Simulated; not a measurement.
# From HSE06 to G0W0: Ta2O5 (Pmmm), part 2 of 2

Wanted: the gap of Ta2O5 (Pmmm) with a many-body correction, and the time that it takes.

HSE06, then G0W0 on it, plane waves, PAW. Known limits of the many-body steps: finite bands, screening cutoff and k mesh; no spin-orbit coupling in G0W0.

So far. Step 2 (The starting point: HSE06): Over mesh and listed points the gap is 1.476 eV, from k = (0.500, 0.500, 0.500) to k = (0.500, 0.000, 0.000). The least direct gap found is 1.823 eV, at k = (0.500, 0.500, 0.000).

In doubt: masses and optical values from hybrid runs of this build are listed as unsure (step 3), which bears on the screening that GW takes from such a start.

### Step 3. The quasiparticle correction

G0W0 replaces the xc potential by a self-energy built once from the orbitals of the start. Levels are corrected in the window of bands that the input names, at points of the mesh.

This step: G0W0 on HSE06, plane waves, PAW.

The input, input.yaml:

```yaml
crystal:
  lattice:
    - [3.677, 0.0, 0.0]
    - [0.0, 3.897, 0.0]
    - [0.0, 0.0, 6.217]
  atoms:
    - { symbol: Ta, position: [0.5, 0.0, 0.5] }
    - { symbol: Ta, position: [0.0, 0.0, 0.0] }
    - { symbol: O, position: [0.0, 0.0, 0.3219194705] }
    - { symbol: O, position: [0.0, 0.0, 0.6780805295] }
    - { symbol: O, position: [0.5, 0.5, 0.5] }
    - { symbol: O, position: [0.5, 0.0, 0.0] }
    - { symbol: O, position: [0.0, 0.5, 0.0] }
kpoints:
  mp_grid: { grid: [4, 4, 4] }
hamiltonian:
  xc: hse06
scf:
  occupations: { method: fixed }
gw:
  n_empty_bands: 705
  ecut_chi: 230.0
  qp_bands: [v2, c2]
  qp_kpoints: band_edges
  screening: { model: contour_deformation }
```

Command:

```bash
> dft run input.yaml --threads 3 --pin off --max-ram 92160MiB --backend cuda --events-out ev --progress --plain --runs-dir out --devices 1 --max-vram 13GiB  # rebuilt from the run's record
```

Numbers of over 12 decimals in the logs are rounded to 6 here.

Output:

```text
GPUs: using 1 of 1 available (devices: 1).
[...]
GPU FFT provider: cuFFT
GPU libraries: cuBLAS 13.8.2, cuFFT 12.4.0, cuSOLVER 12.3.4
Crystal: 7 atoms, lattice volume = 89.085 Å³
Basis set: ecut = 420 eV, 1749 PW (Γ)
Bands: 35, of which v1, the nominal top of the filled ones, is band 28 counted from 1 (27 counted from 0)
Symmetry: 8 space group operations
[...]
k-points: 27 of 64
[...]
GPU buffer pool allocated for 30375 grid points (all kernels)
[...]
SCF iter   1: F=—  HF=-22706.740242 eV  |F-HF|=—  |Δ(HF+E_count)|=         —  Δρ=1.14e-2  dr2=1.53e-1  ethr=1.77e-3  ⟨swp⟩=6.6  Hψ=4256  notcnv=0
[...]
SCF iter   7: F=-22706.707300 eV  HF=-22706.707300 eV  |F-HF|=2.06e-7  |Δ(HF+E_count)|=   2.86e-7  Δρ=5.14e-5  dr2=1.19e-6  ethr=2.06e-8  ⟨swp⟩=3.0  Hψ=2251  notcnv=0
SCF 1 stopped early in 7 iterations: F = -22706.707300 eV  dr2 = 1.19e-6
[...]
GPU FFT provider: cuFFT
GPU libraries: cuBLAS 13.8.2, cuFFT 12.4.0, cuSOLVER 12.3.4
[...]
GPU buffer pool allocated for 30375 grid points (all kernels)
[...]
Frozen-core exchange: fock
SCF iter   1: F=—  HF=-22706.934587 eV  |F-HF|=—  |Δ(HF+E_count)|=         —  Δρ=1.53e-2  dr2=3.54e-1  ethr=2.12e-8  ⟨swp⟩=8.9  Hψ=6340  notcnv=0
[...]
SCF iter   7: F=-22706.851747 eV  HF=-22706.851747 eV  |F-HF|=8.53e-7  |Δ(HF+E_count)|=   2.69e-5  Δρ=6.50e-5  dr2=4.92e-6  ethr=2.12e-8  ⟨swp⟩=4.0  Hψ=2979  notcnv=0
SCF 2 stopped early in 7 iterations: F = -22706.851747 eV  dr2 = 4.92e-6
[...]
hybrid outer 1: dexx = +3.162e-2 eV, tail = 5.06e-5 eV
GPU FFT provider: cuFFT
GPU libraries: cuBLAS 13.8.2, cuFFT 12.4.0, cuSOLVER 12.3.4
GPU buffer pool allocated for 30375 grid points (all kernels)
[...]
Frozen-core exchange: fock
SCF iter   1: F=—  HF=-22706.851124 eV  |F-HF|=—  |Δ(HF+E_count)|=         —  Δρ=9.00e-5  dr2=7.00e-6  ethr=4.51e-7  ⟨swp⟩=3.3  Hψ=2214  notcnv=0
[...]
SCF iter   4: F=-22706.851124 eV  HF=-22706.851124 eV  |F-HF|=9.26e-9  |Δ(HF+E_count)|=   4.97e-8  Δρ=5.97e-6  dr2=2.33e-8  ethr=2.51e-11  ⟨swp⟩=2.4  Hψ=4376  notcnv=0
SCF 3 converged in 4 iterations: F = -22706.851124 eV  dr2 = 2.33e-8
[...]
NSCF: frozen V_eff on 27 k-points
Exchange-term sweep: 0 of 27 (spin, k) points
Exchange-term sweep: 2 of 27 (spin, k) points
Exchange-term sweep: 3 of 27 (spin, k) points
Exchange-term sweep: 5 of 27 (spin, k) points
Exchange-term sweep: 6 of 27 (spin, k) points
Exchange-term sweep: 7 of 27 (spin, k) points
Exchange-term sweep: 9 of 27 (spin, k) points
Exchange-term sweep: 10 of 27 (spin, k) points
Exchange-term sweep: 11 of 27 (spin, k) points
Exchange-term sweep: 13 of 27 (spin, k) points
Exchange-term sweep: 14 of 27 (spin, k) points
Exchange-term sweep: 15 of 27 (spin, k) points
Exchange-term sweep: 17 of 27 (spin, k) points
Exchange-term sweep: 18 of 27 (spin, k) points
Exchange-term sweep: 19 of 27 (spin, k) points
Exchange-term sweep: 21 of 27 (spin, k) points
Exchange-term sweep: 22 of 27 (spin, k) points
Exchange-term sweep: 23 of 27 (spin, k) points
Exchange-term sweep: 25 of 27 (spin, k) points
Exchange-term sweep: 26 of 27 (spin, k) points
Exchange-term sweep: 27 of 27 (spin, k) points
G₀W₀ screening: q 1/27
[... further progress lines ...]
[...]
Free energy (F): -22706.851124 eV
Frozen-core exchange: fock
[...]
Internal energy: -22706.851124 eV  (E = F + TS)
E sigma→0 (E₀):  -22706.851124 eV
Fermi energy:    8.211306 eV
[...]
--- Band table (eV; the first three rows and the last of 27) ---
  k-point 0: bands = [... 24 lower, 6.6380, 7.3126, 7.3851, 7.5268, 10.0318, 10.3069, 10.7070]
  k-point 1: bands = [... 24 lower, 5.9691, 7.0840, 7.3032, 7.5245, 10.3163, 10.4790, 10.8265]
  k-point 2: bands = [... 24 lower, 5.8828, 6.9734, 7.2942, 7.5220, 10.3257, 10.9453, 10.9643]
  k-point 26: bands = [... 24 lower, 4.9174, 5.5154, 7.2687, 8.2113, 10.6274, 12.7989, 13.1425]
  guard bands above this table: 4 of the run's 35 bands. The solve was not asked for them (output.publish_guard_bands: true or output.eigenvalues: true publishes all)
--- G₀W₀: contour deformation, 7 samples at zero and on the imaginary axis and 1 off it, 64 q-points, 705 empty bands' worth ---
  eigenvalues of the whole cell's RPA ε∞ on this k-mesh (on a slab, of 1 + 4πα/V) = 3.8488, 4.8235, 5.7896; static W/v taken at q = 0 is 0.191832
  gw.qp_kpoints: band_edges: 9 of 27 stored k-points solved, in 1 pass; an edge of the gap read off the rows below is read off those points alone
    valence top: of the k-points left out ik 17 came nearest to being solved in a further pass, in band 28 (counted from 1, as in the quasiparticle table): it holds the edge there only if its correction is more favourable than any solved in that band by at least 0.607 eV; those differ by 0.094 eV
    conduction bottom: of the k-points left out ik 3 came nearest to being solved in a further pass, in band 29 (counted from 1, as in the quasiparticle table): it holds the edge there only if its correction is more favourable than any solved in that band by at least 0.408 eV; those differ by 0.104 eV
    ik  band        ε_KS         Σx   Σc(E_QP)       V_xc       Z   E_QP_lin       E_QP  E_QP is
     0    27      7.3851   -25.8834     3.8225   -22.0100  0.7614     7.3341     7.3341  root
     0    28      7.5268   -26.2366     4.1337   -22.0203  0.7564     7.4441     7.4442  root
     0    29     10.0318   -10.8574    -5.0134   -15.9819  0.8011    10.1430    10.1428  root
     0    30     10.3069   -13.0347    -4.7781   -18.0645  0.8071    10.5594    10.5587  root
    15    27      7.3697   -25.8785     4.0434   -21.8324  0.7536     7.3671     7.3671  root
    15    28      7.5953   -26.0928     4.1373   -21.9008  0.7569     7.5406     7.5407  root
    15    29     10.4806   -11.8706    -5.2824   -17.2916  0.7881    10.6194    10.6191  root
    15    30     13.3261   -15.0046    -5.3512   -20.6089  0.7393    13.5810    13.5792  root
    18    27      6.8952   -27.9605     3.9493   -23.8287  0.7762     6.7122     6.7126  root
    18    28      7.1115   -24.8045     3.8514   -20.8424  0.7550     7.0008     7.0010  root
    18    29      9.6925   -12.4870    -4.6343   -17.3284  0.8056     9.9002     9.8997  root
    18    30      9.9603   -11.6386    -5.2463   -17.0325  0.7953    10.1082    10.1078  root
    19    27      6.9661   -27.8945     3.9446   -23.7852  0.7753     6.8011     6.8015  root
    19    28      7.0882   -24.7495     3.9167   -20.7193  0.7527     6.9745     6.9748  root
    19    29      9.7288   -12.5921    -4.6359   -17.4392  0.8048     9.9405     9.9400  root
    19    30     10.2506   -12.0286    -5.3149   -17.4986  0.7894    10.4060    10.4057  root
    20    27      7.0628   -27.8920     3.9788   -23.7751  0.7735     6.9245     6.9248  root
    20    28      7.0917   -24.7974     3.9472   -20.7389  0.7517     6.9803     6.9805  root
    20    29      9.7653   -12.6987    -4.6379   -17.5519  0.8040     9.9811     9.9806  root
    20    30     10.5343   -12.3207    -5.4415   -17.9198  0.7832    10.6923    10.6919  root
    21    27      7.3200   -25.5786     3.9767   -21.5657  0.7540     7.2838     7.2838  root
    21    28      7.5796   -25.6388     4.1537   -21.4080  0.7552     7.5025     7.5026  root
    21    29      9.9958   -11.6337    -5.2847   -17.0653  0.7949    10.1429    10.1425  root
    21    30     11.4813   -14.0122    -4.7010   -18.9910  0.7779    11.7604    11.7591  root
    24    27      7.3474   -25.8018     4.0325   -21.7561  0.7533     7.3342     7.3342  root
    24    28      8.2106   -26.5582     4.1320   -22.4063  0.7596     8.1906     8.1906  root
    24    29     10.0319   -11.5793    -5.3565   -17.0806  0.7946    10.1769    10.1766  root
    24    30     12.9768   -15.9179    -4.7788   -21.0860  0.7896    13.3682    13.3662  root
    25    27      7.3020   -25.9419     4.0526   -21.8950  0.7530     7.3077     7.3077  root
    25    28      8.2110   -26.5583     4.1320   -22.4063  0.7596     8.1910     8.1910  root
    25    29     10.3326   -12.0312    -5.4004   -17.5850  0.7881    10.4864    10.4860  root
    25    30     12.8759   -15.8134    -4.8599   -21.0572  0.7913    13.2617    13.2598  root
    26    27      7.2687   -26.0677     4.0711   -22.0178  0.7527     7.2899     7.2899  root
    26    28      8.2113   -26.5588     4.1319   -22.4069  0.7596     8.1914     8.1914  root
    26    29     10.6274   -12.3694    -5.5114   -18.0374  0.7814    10.7845    10.7841  root
    26    30     12.7989   -15.7609    -4.9194   -21.0603  0.7924    13.1808    13.1789  root
```

The job ended after 4.2 min (1 × NVIDIA H100 80GB HBM3 (shared by 6 runs) with 3 threads of AMD EPYC 7R13 (Zen 3), shared host; peak memory 4 GiB).

This step gave:

```
bands summed                                    : 733
RPA ε∞ on this mesh (eigenvalues)               : 3.849, 4.823, 5.790
plane waves in the screening matrix             : 699
q-points in the mesh                            : 64
G0W0 gap over the corrected points              : 1.708 eV
k of the valence top                            : -0.5, -0.5, -0.5
k of the conduction bottom                      : -0.5, 0, 0
starting gap on the mesh                        : 1.481 eV
Z at the valence top                            : 0.7596
Z at the conduction bottom                      : 0.8056
least direct G0W0 gap over the corrected points : 1.986 eV
```

Over 9 of 27 irreducible mesh points the G0W0 gap is 1.708 eV, from k = (-0.500, -0.500, -0.500) to k = (-0.500, 0.000, 0.000). The HSE06 gap of this run on the mesh is 1.481 eV. The two states that bound the G0W0 gap lie that far apart at the start, so the correction of the gap is 1.708 − 1.481 = +0.227 eV. The start of this run differs from the step before in mesh (4×4×2 and 4×4×4).

Labels follow the order of the start: v1 is the top filled band, c1 the lowest empty one; levels that stay degenerate share a row, the window can cut a multiplet, doubted levels are not marked in this list, bands outside the window were not corrected, and the list may be a part of the corrected levels. The levels before and after the correction (eV, zero at the valence-band top of each column):

```
       conduction bottom  valence top
HSE06               1.48         0.00
 G0W0               1.71         0.00
```

```
                     level  occupation  energy (eV)
HSE06        (-0.5 0 0) v2           2       -1.316
HSE06        (-0.5 0 0) v1           2       -1.100
HSE06        (-0.5 0 0) c1           0        1.481
HSE06        (-0.5 0 0) c2           0        1.749
HSE06  (-0.5 -0.5 -0.5) v2           2       -0.943
HSE06  (-0.5 -0.5 -0.5) v1           2        0.000
HSE06  (-0.5 -0.5 -0.5) c1           0        2.416
HSE06  (-0.5 -0.5 -0.5) c2           0        4.588
 G0W0        (-0.5 0 0) v2           2       -1.479
 G0W0        (-0.5 0 0) v1           2       -1.190
 G0W0        (-0.5 0 0) c1           0        1.708
 G0W0        (-0.5 0 0) c2           0        1.916
 G0W0  (-0.5 -0.5 -0.5) v2           2       -0.901
 G0W0  (-0.5 -0.5 -0.5) v1           2        0.000
 G0W0  (-0.5 -0.5 -0.5) c1           0        2.593
 G0W0  (-0.5 -0.5 -0.5) c2           0        4.988
```

The parts of the quasiparticle energy for the two states that bound the G0W0 gap, in eV on the run's own scale (QP = start + Σx + Σc − Vxc, with Σc at the quasiparticle energy):

```
             edge                         k  band  start       Σx      Σc      Vxc      Z     QP
      valence top  (-0.500, -0.500, -0.500)    28  8.211  −26.559   4.132  −22.407  0.760  8.191
conduction bottom    (-0.500, 0.000, 0.000)    29  9.693  −12.487  −4.634  −17.328  0.806  9.900
```

For a hybrid start, Vxc holds its share of exact exchange.

### Step 4. The runs together

Each gap is the least one over the points named; times are wall times on shared hosts, not benchmarks. A G0W0 time includes the run's own self-consistent start. Runs with listed points see these and the mesh alone, so an edge that moves elsewhere is missed. Symmetry makes (0.500, 0.500, 0.500) and (-0.500, -0.500, -0.500) one point. Symmetry makes (0.500, 0.000, 0.000) and (-0.500, 0.000, 0.000) one point.

```
     level   mesh       files, cutoff  bands summed, screening                           points  gap (eV)               valence top       conduction bottom  least direct gap (eV)     time
     HSE06  4×4×2  soft_2 PAW, 420 eV                        -           mesh and listed points     1.476     (0.500, 0.500, 0.500)   (0.500, 0.000, 0.000)                  1.823     26 s
G0W0@HSE06  4×4×4  soft_2 PAW, 420 eV              733, 230 eV  9 of 27 irreducible mesh points     1.708  (-0.500, -0.500, -0.500)  (-0.500, 0.000, 0.000)                  1.986  4.2 min
```

### Step 5. Outcome

| Property | Result |
| --- | --- |
| HSE06 gap over mesh and listed points | 1.476 eV, from k = (0.500, 0.500, 0.500) to k = (0.500, 0.000, 0.000) |
| G0W0@HSE06 gap over 9 of 27 irreducible mesh points | 1.708 eV, from k = (-0.500, -0.500, -0.500) to k = (-0.500, 0.000, 0.000) |
| GW settings | 4×4×4 mesh, 705 empty bands, screening to 230 eV |
| known limits | finite bands, screening cutoff and k mesh; no spin-orbit coupling in G0W0 |

**Reading.** Over 9 of 27 irreducible mesh points the G0W0 gap is 1.708 eV, from k = (-0.500, -0.500, -0.500) to k = (-0.500, 0.000, 0.000). The HSE06 gap of this run on the mesh is 1.481 eV. The two states that bound the G0W0 gap lie that far apart at the start, so the correction of the gap is 1.708 − 1.481 = +0.227 eV. The valence state moves by 8.191 − 8.211 = −0.020 eV and the conduction state by 9.900 − 9.693 = +0.207 eV, on the run's own scale; how far single levels stand from their limit in bands is not shown. Both edges that HSE06 shows over mesh and listed points lie at k points where levels were corrected. Levels at other points were not corrected, so a lower G0W0 gap elsewhere in the zone is not ruled out. No second run with other bands and screening cutoff is shown, so the distance to the basis limit is not known. On another start, G0W0@LDA runs of this series (4×4×4 mesh, soft_2 PAW; not shown as steps) give 1.265 eV with 143 bands and 69 eV, 1.282 eV with 355 bands and 138 eV and 1.416 eV with 733 bands and 230 eV. The program doubts an edge level of G0W0@LDA with 355 bands (4×4×4, soft_2 PAW). G0W0 on other starts in this series, not shown as steps and not all at these settings: 1.416 eV on LDA (4×4×4, soft_2 PAW, 733 bands, 230 eV) and 1.950 eV on PBE0 (4×4×4, soft_2 PAW, 733 bands, 230 eV). Two runs of this series at another level, not shown as steps, test spin-orbit coupling. LDA+SOC against LDA: 0.099 − 0.223 = −0.124 eV. Mesh, set of files and cutoff are the same, but the valence top lies at another k point, so this need not be the shift of one pair of states. The spin-orbit run sees mesh and listed points alone, so its gap is an upper bound: the coupling can move an edge off these points, and the change over the zone, its sign included where it is small, is not known. The order of the bands was not checked, so with a gap cut this far they may have crossed. What spin-orbit coupling does to the G0W0 levels was not computed, so no sum with the G0W0 gap is formed. The G0W0 runs are scalar-relativistic. No pair of G0W0 runs that differ in the mesh alone is shown (4×4×4 is a supercell whose nearest images lie 15 Å apart), so the error from the mesh is not known here. G0W0 is shown with one set of atomic data (soft_2 PAW), so the error from the files is not known here.

[Paths, hosts, dates, memory and timing lines, banners, echoed tables and standing remarks are left out of the program output.]

[Logs are printed without paths, hosts, clocks, repeated set-up lines and the standing remarks that a program may print on its own settings, such as how far it seeks lower states.]

[Runs of the session that timed out or met a known fault of the program may be left out.]

[Cells called generated may have been cut or substituted from an entry of the Crystallography Open Database or the Materials Project.]

[Hosts, paths, dates, database ids (printed as entryN), source tags and the programs' standing remarks are cut or masked in the printed files.]

[Where an RPA ε∞ is given, it is that of the G0W0 mesh and is not shown converged in it. Names of k-points follow the symmetry that the program found, which can be lower than the space group named. Band edges on a path are those of the sampled points; other points can move an edge, and change direct to indirect where valleys lie close.]

[Hybrid gaps are those of their k-mesh and are not shown converged in it.]
